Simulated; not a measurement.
Rows from a G0W0 calculation on Zr on the Sn site in SnO2 (24-atom cell) (G0W0 on LDA, plane waves, PAW; PAW set soft_1; 3×3×2 mesh, 340 empty bands, screening to 90 eV, PAW set soft_1 files), in eV. Spin-orbit coupling is left out.

```
row  k  band   start       Σx  Σc at the solution      Vxc
  A  Γ    v2   8.563  -26.689               4.993  -21.485
  B  Γ    v3   8.502  -26.438               5.177  -20.989
  C  Γ    c3  14.026  -14.072              -4.059  -19.997
  D  Γ    c1  10.938  -14.642              -3.114  -19.127
  E  Γ    c2  13.145  -11.331              -4.731  -17.816
  F  Γ    v1   9.271  -26.951               5.434  -21.199
```

Q: Give the quasiparticle energies and the shift of each level.

The quasiparticle equation reads E = start + Σx + Σc(E) − Vxc.

```
row  E (eV)  shift (eV)
  A   8.351      −0.211
  B   8.231      −0.272
  C  15.892      +1.866
  D  12.309      +1.370
  E  14.899      +1.755
  F   8.954      −0.317
```

The gap over the computed points goes from 1.67 eV to 3.35 eV.

Limits: not at the basis limit; no spin-orbit coupling; coarse k mesh.

Wall times in the study that this comes from, which may hold more runs than are used here (24 atoms, charge -1 to 0, k-mesh 3×3×2, cutoff 420 eV), all on 8 threads of Intel Xeon at 2.70GHz, shared host:

| run | level | formula | empty bands | screening cutoff | frequencies | runs | wall time |
| --- | --- | --- | --- | --- | --- | --- | --- |
| SCF | LDA | various | – | – | – | 4 | 3.5 to 10 s each |
| G0W0 | LDA | various | 340 | 90 eV | contour deformation | 4 | 4.6 to 8.6 min each |
| SCF | HSE06 | various | – | – | – | 4 | 53 to 80 s each |
| SCF | LDA, spin-polarised | YSn7O16; Sn7PbO16; ZrSn7O16 | – | – | – | 3 | 13 to 18 s each |

[Paths, hosts, dates, memory and timing lines, banners, echoed tables and standing remarks are left out of the program output.]

[Logs are printed without paths, hosts, clocks, repeated set-up lines and the standing remarks that a program may print on its own settings, such as how far it seeks lower states.]

[Runs of the session that timed out or met a known fault of the program may be left out.]

[Cells called generated may have been cut or substituted from an entry of the Crystallography Open Database or the Materials Project.]

[Hosts, paths, dates, database ids (printed as entryN), source tags and the programs' standing remarks are cut or masked in the printed files.]
